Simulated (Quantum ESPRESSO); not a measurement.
Two runs for the O K edge of atom 3 in RbHO (P2_1/m). Run A: Quantum ESPRESSO XSpectra, PBEsol, full core hole (charged cell), 12-atom cell with 5.9 Å between holes, 4×4×4 k points, dipole transitions, Lorentzian half width 0.4 eV. Run B differs in one choice.

Energy from the lowest empty level; intensity scaled to a mean of 1 over the first 20 eV:

| E (eV) | A | B |
| --- | --- | --- |
| -2.00 | 0.07 | 0.07 |
| -1.25 | 0.10 | 0.13 |
| -0.50 | 0.18 | 0.24 |
| 0.25 | 0.51 | 0.48 |
| 1.00 | 1.60 | 1.25 |
| 1.75 | 1.03 | 1.46 |
| 2.50 | 1.37 | 1.25 |
| 3.25 | 1.48 | 1.32 |
| 4.00 | 1.25 | 1.30 |
| 4.75 | 1.00 | 1.25 |
| 5.50 | 1.42 | 1.22 |
| 6.25 | 1.36 | 1.22 |
| 7.00 | 1.12 | 1.20 |
| 7.75 | 1.02 | 1.14 |
| 8.50 | 1.22 | 1.09 |
| 9.25 | 0.93 | 0.97 |
| 10.00 | 0.72 | 0.84 |
| 10.75 | 0.72 | 0.74 |
| 11.50 | 0.80 | 0.69 |
| 12.25 | 0.78 | 0.71 |
| 13.00 | 0.78 | 0.78 |
| 13.75 | 0.77 | 0.86 |
| 14.50 | 0.88 | 0.96 |
| 15.25 | 1.08 | 1.04 |
| 16.00 | 1.15 | 1.05 |
| 16.75 | 0.95 | 0.97 |
| 17.50 | 0.81 | 0.85 |
| 18.25 | 0.72 | 0.76 |
| 19.00 | 0.68 | 0.71 |
| 19.75 | 0.70 | 0.69 |
| 20.50 | 0.72 | 0.69 |
| 21.25 | 0.71 | 0.70 |
| 22.00 | 0.77 | 0.72 |
| 22.75 | 0.79 | 0.75 |
| 23.50 | 0.75 | 0.78 |
| 24.25 | 0.77 | 0.80 |
| 25.00 | 0.76 | 0.79 |
| 25.75 | 0.72 | 0.74 |
| 26.50 | 0.63 | 0.70 |
| 27.25 | 0.70 | 0.66 |
| 28.00 | 0.66 | 0.63 |
| 28.75 | 0.61 | 0.59 |
| 29.50 | 0.61 | 0.56 |
| 30.25 | 0.55 | 0.54 |
| 31.00 | 0.51 | 0.54 |
| 31.75 | 0.52 | 0.55 |

What was changed?
a) another numerical setting
b) the size of the supercell
c) the broadening
d) the k mesh of the spectrum

(a): run B changes the Lanczos tolerance from 0.005 to 0.1. Against the first run the r.m.s. difference is 13 %. The highest intensity below 16 eV goes from 1.2 eV (1.79) to 1.4 eV (1.65). Other settings could leave a like mark; this is the one that was changed.

Measured cost of this study's runs, whether or not they are used above (PBEsol, RbHO, cutoff 50 Ry), all on 4 MPI ranks of Intel Xeon Platinum 8259CL at 2.50GHz (Skylake/Cascade Lake), shared host:

| program | run | atoms | k-mesh | core hole | wall time |
| --- | --- | --- | --- | --- | --- |
| Quantum ESPRESSO's pw.x | SCF | 6 | 7×7×5 | – | 52 s |
| Quantum ESPRESSO's pw.x | SCF | 12 | 3×3×3 | FCH | 53 s |
| Quantum ESPRESSO's xspectra.x | absorption spectrum | 12 | 4×4×4 | FCH | 3.8 min |
| Quantum ESPRESSO's xspectra.x | absorption spectrum (altered settings) | 12 | 4×4×4 | FCH | 63 s |

Each time is that of one step. Some steps read the files of earlier runs, which need not all be listed here.

[Hosts, paths, dates, database ids (printed as entryN), source tags and the programs' standing remarks are cut or masked in the printed files.]

[Lists of maxima count a maximum above −3 eV only where it reaches 4 % of the highest in the window and stands out from its surroundings by 2 % of it (1.5 % where it reaches 55 %); shoulders and weaker maxima are passed over, and of the rest the first, up to two pre-edge ones and the few strongest are named.]

[This study's Quantum ESPRESSO runs used version 7.5.]
